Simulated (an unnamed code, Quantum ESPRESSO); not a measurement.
# K2Se (Fm-3m): Raman and infrared activity, part 2 of 3

Which lines does K2Se (Fm-3m) show in Raman and infrared spectra?

Quantum ESPRESSO 8.0 development, patched; DFT LDA, scalar-relativistic, plane waves, PseudoDojo norm-conserving pseudopotentials.

So far. Step 2 (A first look): A gap of 1.9 eV opens on this mesh, so the crystal is taken as an insulator; the start stands at -1.6 GPa. Step 4 (Self-consistent run for the response): The cell stands at -0.12 GPa, close enough for phonons. The relaxed cell has a = 7.451 Å (conventional setting).

**5. Zone-centre response**

At q = 0 one unit cell holds all displacements; symmetry groups them into irreducible representations that are solved one by one. The response to a field gives ε∞ and the Born charges, which polar modes need. Third-order response adds the Raman tensors.

Contents of ph.in:

```
phonons
&inputph
   prefix = 'x'
   outdir = './tmp'
   fildyn = 'g.dyn'
   tr2_ph = 1.0d-18
   epsil = .true.
   lraman = .true.
   elop = .true.
/
0.000000000 0.000000000 0.000000000
```

Run with:

```sh
> OMP_NUM_THREADS=1 mpirun -n 8 ph.x -nk 8 -in ph.in > ph.out
```

Log:

```text
[banners, grids, parts of the stress and lines that vanish by symmetry left out]
[banner, memory and clock lines left out]
Program PHONON v.8.0dev

[...]
(   1q-points):
[...]
Exchange-correlation= PW
                           (   1   4   0   0   0   0   0)
[...]
kinetic-energy cut-off    =      78.0000  Ry
     charge density cut-off    =     312.0000  Ry
     convergence threshold     =      1.0E-18
[...]
Exchange-correlation= PW
                           (   1   4   0   0   0   0   0)
[...]
q = (   0.0000000   0.0000000   0.0000000 )
     49 Sym.Ops. (with q -> -q+G )
     G cutoff =  783.4345  (  64767 G-vectors)     FFT grid: ( 60, 60, 60)
     number of k points=    16
[...]
Mode symmetry, O_h (m-3m)  point group:
[...]
Dielectric constant
[...]
End of electric fields calculation
          Dielectric constant in cartesian axis
          (       3.431127948       0.000000000      -0.000000000 )
          (       0.000000000       3.431127948      -0.000000000 )
          (      -0.000000000      -0.000000000       3.431127948 )
          Effective charges (d Force / dE) in cartesian axis without acoustic sum rule applied (asr)
           atom    1  K     Mean Z*:        0.93073
      Ex  (        0.93073        0.00000        0.00000 )
      Ey  (       -0.00000        0.93073        0.00000 )
      Ez  (        0.00000        0.00000        0.93073 )
           atom    2  K     Mean Z*:        0.93073
      Ex  (        0.93073        0.00000       -0.00000 )
      Ey  (        0.00000        0.93073       -0.00000 )
      Ez  (       -0.00000       -0.00000        0.93073 )
           atom    3  Se    Mean Z*:       -1.86102
      Ex  (       -1.86102       -0.00000       -0.00000 )
      Ey  (       -0.00000       -1.86102        0.00000 )
      Ez  (       -0.00000        0.00000       -1.86102 )
          Effective charges Sum: Mean:        0.00044
[...]
Effective charges (d Force / dE) in cartesian axis with asr applied:
           atom    1  K     Mean Z*:        0.93058
[...]
atom    2  K     Mean Z*:        0.93058
[...]
atom    3  Se    Mean Z*:       -1.86116
[...]
Dielectric constant from finite-differences
          (       3.431028454      -0.000000000      -0.000000000 )
          (      -0.000000000       3.431028454       0.000000000 )
          (      -0.000000000       0.000000000       3.431028454 )
[...]
(       0.000000000      -0.000000000       0.000000000 )
          (      -0.000000000      -0.000000000       0.000000000 )
          (       0.000000000      -0.000000000       0.000000000 )
          (       0.000000000       0.000000000       0.000000000 )
          (      -0.000000000       0.000000000      -0.000000000 )
          (       0.000000000       0.000000000       0.000000000 )
          (      -0.000000000      -0.000000000       0.000000000 )
          (       0.000000000      -0.000000000       0.000000000 )
[...]
(       0.000000000       0.000000000      -0.000000000 )
          (      -0.000000000      -0.000000000      -0.000000000 )
          (      -0.000000000      -0.000000000      -0.000000000 )
          (      -0.000000000      -0.000000000      -0.000000000 )
          (       0.000000000      -0.000000000       0.000000000 )
[...]
Representation #   1 modes #   1   2   3
[...]
End of self-consistent calculation
     Convergence has been achieved
     Representation #   2 modes #   4   5   6
[...]
End of self-consistent calculation
     Convergence has been achieved
     Representation #   3 modes #   7   8   9
[...]
End of self-consistent calculation
     Convergence has been achieved
[...]
Dielectric constant in cartesian axis
          (       3.431127948       0.000000000      -0.000000000 )
          (       0.000000000       3.431127948      -0.000000000 )
          (      -0.000000000      -0.000000000       3.431127948 )
          Effective charges (d Force / dE) in cartesian axis without acoustic sum rule applied (asr)
           atom    1  K     Mean Z*:        0.93073
      Ex  (        0.93073        0.00000        0.00000 )
      Ey  (       -0.00000        0.93073        0.00000 )
      Ez  (        0.00000        0.00000        0.93073 )
           atom    2  K     Mean Z*:        0.93073
      Ex  (        0.93073        0.00000       -0.00000 )
      Ey  (        0.00000        0.93073       -0.00000 )
      Ez  (       -0.00000       -0.00000        0.93073 )
           atom    3  Se    Mean Z*:       -1.86102
      Ex  (       -1.86102       -0.00000       -0.00000 )
      Ey  (       -0.00000       -1.86102        0.00000 )
      Ez  (       -0.00000        0.00000       -1.86102 )
          Effective charges Sum: Mean:        0.00044
[...]
Effective charges (d Force / dE) in cartesian axis with asr applied:
           atom    1  K     Mean Z*:        0.93058
[...]
atom    2  K     Mean Z*:        0.93058
[...]
atom    3  Se    Mean Z*:       -1.86116
[...]
q = (    0.000000000   0.000000000   0.000000000 )
[...]
freq (    1) =       0.028149 [THz] =       0.938966 [cm-1]
     freq (    2) =       0.028149 [THz] =       0.938966 [cm-1]
     freq (    3) =       0.028149 [THz] =       0.938966 [cm-1]
     freq (    4) =       3.818826 [THz] =     127.382331 [cm-1]
     freq (    5) =       3.818826 [THz] =     127.382331 [cm-1]
     freq (    6) =       3.818826 [THz] =     127.382331 [cm-1]
     freq (    7) =       4.001779 [THz] =     133.484985 [cm-1]
     freq (    8) =       4.001779 [THz] =     133.484985 [cm-1]
     freq (    9) =       4.001779 [THz] =     133.484985 [cm-1]
[...]
Mode symmetry, O_h (m-3m)  point group:
     freq (   1-   3) =          0.9  [cm-1]   --> T_1u G_15  G_4- I
     freq (   4-   6) =        127.4  [cm-1]   --> T_2g G_25' G_5+ R
     freq (   7-   9) =        133.5  [cm-1]   --> T_1u G_15  G_4- I
```

Read from the output:

* miss of the charge sum rule: 4.40e-4 e
* largest acoustic frequency at the zone centre before the sum rule: 0.94 cm⁻¹
* highest optical zone-centre mode (no LO-TO term): 133.5 cm⁻¹
* lowest optical zone-centre mode: 127.4 cm⁻¹
* mean high-frequency dielectric constant: 3.431
* largest Born charge in size (third of the trace): 1.861 e

Born charge (rows field, columns displacement), before the sum rule (e), principal values of the symmetric part by kind of site:

| atom | atoms with these values | low | middle | high | mean |
| --- | --- | --- | --- | --- | --- |
| K1 | 2 | 0.93 | 0.93 | 0.93 | 0.93 |
| Se3 | 1 | -1.86 | -1.86 | -1.86 | -1.86 |

In full for Se3:

```
-1.86  0.00  0.00
 0.00 -1.86  0.00
 0.00  0.00 -1.86
```

High-frequency dielectric tensor:

```
3.43 0.00 0.00
0.00 3.43 0.00
0.00 0.00 3.43
```

The acoustic modes at Γ come out as far as 0.9 cm⁻¹ from zero, where they should vanish, a small numerical error; the Born charges miss their sum rule by 4.4e-4 e, which is good.

**6. Modes with the sum rule**

A rigid shift of the crystal must cost nothing, but grids and finite bases break this; the acoustic sum rule is imposed before the matrix is diagonalised again. With Born charges the intensities follow, and the static dielectric tensor.

Contents of dynmat.in:

```
&input
   fildyn = 'g.dyn'
   asr = 'simple'
   fileig = 'dynmat.eig'
   lperm = .true.
/
```

Run with:

```sh
> dynmat.x -in dynmat.in > dynmat.out
```

Log:

```text
[banner, memory and clock lines left out]
Program DYNMAT v.8.0dev

     Reading Dynamical Matrix from file g.dyn
     ...Force constants read
     ...epsilon and Z* read
     ...Raman cross sections read
     A direction for q was not specified:TO-LO splitting will be absent

     Polarizability (A^3 units)
     multiply by 0.552371 for Clausius-Mossotti correction (not under assume_isolated = 'mt')
        20.007743    0.000000   -0.000000
         0.000000   20.007743   -0.000000
        -0.000000   -0.000000   20.007743

     IR activities are in (D/A)^2/amu units
     Raman activities are in A^4/amu units
     multiply Raman by 0.093095 for Clausius-Mossotti correction (not under assume_isolated = 'mt')

# mode   [cm-1]    [THz]      IR          Raman   depol.fact
    1     -0.00   -0.0000    0.0000         0.0000    0.7449
    2     -0.00   -0.0000    0.0000         0.0000    0.5775
    3     -0.00   -0.0000    0.0000         0.0000    0.4870
    4    127.39    3.8190    0.0000         0.0089    0.7500
    5    127.39    3.8190    0.0000         0.0089    0.7500
    6    127.39    3.8190    0.0000         0.0089    0.7500
    7    133.48    4.0017    2.0340         0.0000    0.7482
    8    133.48    4.0017    2.0340         0.0000    0.7449
    9    133.48    4.0017    2.0340         0.0000    0.4870

Electronic dielectric permittivity tensor (relative, adimensional)
         3.431128    0.000000   -0.000000
         0.000000    3.431128   -0.000000
        -0.000000   -0.000000    3.431128

 ... with zone-center polar mode contributions
         5.785389    0.000000   -0.000000
         0.000000    5.785389    0.000000
        -0.000000    0.000000    5.785389

 )
 **************************************************************************
```

Read from the output:

* mean static dielectric constant: 5.785

Unit eigenvectors of the mass-weighted matrix after the sum rule; no LO-TO term. The modes at Γ (shares of kinetic energy by element, %):

| mode | frequency (cm⁻¹) | symmetry | K % | Se % |
| --- | --- | --- | --- | --- |
| 1 | 0.0 | acoustic | 50 | 50 |
| 2 | 0.0 | acoustic | 50 | 50 |
| 3 | 0.0 | acoustic | 50 | 50 |
| 4 | 127.4 | T2g | 100 | 0 |
| 5 | 127.4 | T2g | 100 | 0 |
| 6 | 127.4 | T2g | 100 | 0 |
| 7 | 133.5 | T1u | 50 | 50 |
| 8 | 133.5 | T1u | 50 | 50 |
| 9 | 133.5 | T1u | 50 | 50 |

Displacements in mode 4 (127.4 cm⁻¹), the largest set to 1:
```
K1  -0.57  1.00  0.00
K2   0.57 -1.00  0.00
Se3  0.00  0.00  0.00
```

Displacements in mode 7 (133.5 cm⁻¹), the largest set to 1:
```
K1  -1.00  0.02  0.00
K2  -1.00  0.02  0.00
Se3  0.99 -0.02  0.00
```

Degenerate modes summed, no LO-TO term. Infrared lines, with heights relative to the strongest:

```csv
position (cm⁻¹),lines merged,label,"IR intensity, relative"
127,3,T2g,0.0
133,3,T1u,100
```

Degenerate modes summed. Raman lines, with heights relative to the strongest:

```
position (cm⁻¹)  lines merged  label  Raman activity, relative
            127             3    T2g                       100
            133             3    T1u                       0.0
```

Static dielectric tensor (ions relaxed, fixed cell):

```
5.79 0.00 0.00
0.00 5.79 0.00
0.00 0.00 5.79
```

The rule moves no optical mode by more than 0.1 cm⁻¹.

**7. Sum rules set otherwise: a sum rule for molecules or wires on a crystal**

This rule also removes rotations, which suits molecules and not a crystal; it is tried to see the harm.

Contents of dynmat.in:

```
&input
   fildyn = 'g.dyn'
   asr = 'zero-dim'
   fileig = 'dynmat.eig'
   lperm = .true.
/
```

Run with:

```sh
> dynmat.x -in dynmat.in > dynmat.out
```

Log:

```text
[banner, memory and clock lines left out]
Program DYNMAT v.8.0dev

     Reading Dynamical Matrix from file g.dyn
     ...Force constants read
     ...epsilon and Z* read
     ...Raman cross sections read
     Warning: this looks like a crystal, not a molecule in a box: use asr = 'crystal'
     The molecule is taken as linear (straight within 1e-3 of its length): two rotations are removed
     Acoustic Sum Rule: || Z*(ASR) - Z*(orig)|| =    4.357964E-04
     Acoustic Sum Rule: ||dyn(ASR) - dyn(orig)||=    9.840062E-02
     Message from routine dynmat:
     WARNING: the charges keep any dipole. Ignore the strengths of the modes set to zero; with q typed a rigid rotation may get a frequency
     A direction for q was not specified:TO-LO splitting will be absent

     Polarizability (A^3 units)
     multiply by 0.552371 for Clausius-Mossotti correction (not under assume_isolated = 'mt')
        20.007743    0.000000   -0.000000
         0.000000   20.007743   -0.000000
        -0.000000   -0.000000   20.007743

     IR activities are in (D/A)^2/amu units
     Raman activities are in A^4/amu units
     multiply Raman by 0.093095 for Clausius-Mossotti correction (not under assume_isolated = 'mt')

# mode   [cm-1]    [THz]      IR          Raman   depol.fact
    1     -0.00   -0.0000    1.2511         0.0027    0.7500
    2     -0.00   -0.0000    0.2130         0.0005    0.7500
    3     -0.00   -0.0000    0.0129         0.0000    0.7500
    4      0.00    0.0000    0.1640         0.0004    0.7500
    5      0.00    0.0000    1.0755         0.0024    0.7500
    6    127.38    3.8188    0.0000         0.0089    0.7500
    7    133.36    3.9982    0.6758         0.0060    0.7500
    8    133.36    3.9982    0.6758         0.0060    0.7500
    9    133.49    4.0020    2.0340         0.0000    0.7500

Electronic dielectric permittivity tensor (relative, adimensional)
         3.431128    0.000000   -0.000000
         0.000000    3.431128   -0.000000
        -0.000000   -0.000000    3.431128

 ... with zone-center polar mode contributions
         4.738149   -0.523454   -0.523454
        -0.523454    4.738149    0.523454
        -0.523454    0.523454    4.738149
```

The program raised no error, yet the settings are not those of a careful run.

The fault: a sum rule for molecules or wires on a crystal; 2 optical modes are projected out to zero frequency, as if they were rotations, and the static dielectric tensor is spoilt.

For a crystal the rule has to be 'simple' or 'crystal'.

Zone-centre frequencies as printed; negative means imaginary. Modes:

```
mode  frequency (cm⁻¹)
   1                 0
   2                 0
   3                 0
   4                 0
   5                 0
   6             127.4
   7             133.4
   8             133.4
   9             133.5
```

**8. Sum rules set otherwise (asr crystal)**

The rule can be imposed in more than one way; the choices should agree where the raw error is small.

Contents of dynmat.in:

```
&input
   fildyn = 'g.dyn'
   asr = 'crystal'
   fileig = 'dynmat.eig'
   lperm = .true.
/
```

Run with:

```sh
> dynmat.x -in dynmat.in > dynmat.out
```

Log:

```text
[banner, memory and clock lines left out]
Program DYNMAT v.8.0dev

     Reading Dynamical Matrix from file g.dyn
     ...Force constants read
     ...epsilon and Z* read
     ...Raman cross sections read
     Acoustic Sum Rule: || Z*(ASR) - Z*(orig)|| =    4.357964E-04
     Acoustic Sum Rule: ||dyn(ASR) - dyn(orig)||=    2.739628E-05
     A direction for q was not specified:TO-LO splitting will be absent

     Polarizability (A^3 units)
     multiply by 0.552371 for Clausius-Mossotti correction (not under assume_isolated = 'mt')
        20.007743    0.000000   -0.000000
         0.000000   20.007743   -0.000000
        -0.000000   -0.000000   20.007743

     IR activities are in (D/A)^2/amu units
     Raman activities are in A^4/amu units
     multiply Raman by 0.093095 for Clausius-Mossotti correction (not under assume_isolated = 'mt')

# mode   [cm-1]    [THz]      IR          Raman   depol.fact
    1     -0.00   -0.0000    0.0000         0.0000    0.5832
    2     -0.00   -0.0000    0.0000         0.0000    0.5221
    3     -0.00   -0.0000    0.0000         0.0000    0.5135
    4    127.38    3.8188    0.0000         0.0089    0.7500
    5    127.38    3.8188    0.0000         0.0089    0.7500
    6    127.38    3.8188    0.0000         0.0089    0.7500
    7    133.49    4.0020    2.0340         0.0000    0.7465
    8    133.49    4.0020    2.0340         0.0000    0.7498
    9    133.49    4.0020    2.0340         0.0000    0.4929

Electronic dielectric permittivity tensor (relative, adimensional)
         3.431128    0.000000   -0.000000
         0.000000    3.431128   -0.000000
        -0.000000   -0.000000    3.431128

 ... with zone-center polar mode contributions
         5.785057    0.000000    0.000000
         0.000000    5.785057   -0.000000
         0.000000   -0.000000    5.785057
```

Zone-centre frequencies as printed; negative means imaginary. Modes:

```csv
mode,frequency (cm⁻¹)
1,0
2,0
3,0
4,127.4
5,127.4
6,127.4
7,133.5
8,133.5
9,133.5
```

Against the first rule no mode moves by more than 0.1 cm⁻¹.

**9. The LO-TO splitting (1 0 0)**

A longitudinal polar mode sets up a macroscopic field that stiffens it; the term hangs on the direction from which q goes to zero.

Contents of dynmat.in:

```
&input
   fildyn = 'g.dyn'
   asr = 'simple'
   fileig = 'dynmat.eig'
   q(1) = 1.0
   q(2) = 0.0
   q(3) = 0.0
/
```

Run with:

```sh
> dynmat.x -in dynmat.in > dynmat.out
```

Log:

```text
[banner, memory and clock lines left out]
Program DYNMAT v.8.0dev

     Reading Dynamical Matrix from file g.dyn
     ...Force constants read
     ...epsilon and Z* read
     ...Raman cross sections read

     Polarizability (A^3 units)
     multiply by 0.552371 for Clausius-Mossotti correction (not under assume_isolated = 'mt')
        20.007743    0.000000   -0.000000
         0.000000   20.007743   -0.000000
        -0.000000   -0.000000   20.007743

     IR activities are in (D/A)^2/amu units
     Raman activities are in A^4/amu units
     multiply Raman by 0.093095 for Clausius-Mossotti correction (not under assume_isolated = 'mt')

# mode   [cm-1]    [THz]      IR          Raman   depol.fact
    1     -0.00   -0.0000    0.0000         0.0000    0.4870
    2     -0.00   -0.0000    0.0000         0.0000    0.7204
    3      0.00    0.0000    0.0000         0.0000    0.5729
    4    127.39    3.8190    0.0000         0.0089    0.7500
    5    127.39    3.8190    0.0000         0.0089    0.7500
    6    127.39    3.8190    0.0000         0.0089    0.7500
    7    133.48    4.0017    2.0340         0.0000    0.4870
    8    133.48    4.0017    2.0340         0.0000    0.7411
    9    173.33    5.1963    2.0340         0.0000    0.6473

[end of the log left out, with the tail of the file of modes that dynmat.x writes under the same name]
```

This step gave:

```
highest mode moved by the LO-TO term : 173.3 cm⁻¹
```

Zone-centre frequencies as printed; negative means imaginary. Modes:

| mode | frequency (cm⁻¹) |
| --- | --- |
| 1 | 0 |
| 2 | 0 |
| 3 | 0 |
| 4 | 127.4 |
| 5 | 127.4 |
| 6 | 127.4 |
| 7 | 133.5 |
| 8 | 133.5 |
| 9 | 173.3 |

The field moves one mode, from 134 to 173 cm⁻¹; the others stay.

[end of part 2 of 3]

[Host names and launcher messages were left out of these logs when they were recorded.]

[Logs are printed without paths, hosts, clocks, repeated set-up lines and the standing remarks that a program may print on its own settings, such as how far it seeks lower states.]

[Hosts, paths, dates, database ids (printed as entryN), source tags and the programs' standing remarks are cut or masked in the printed files.]
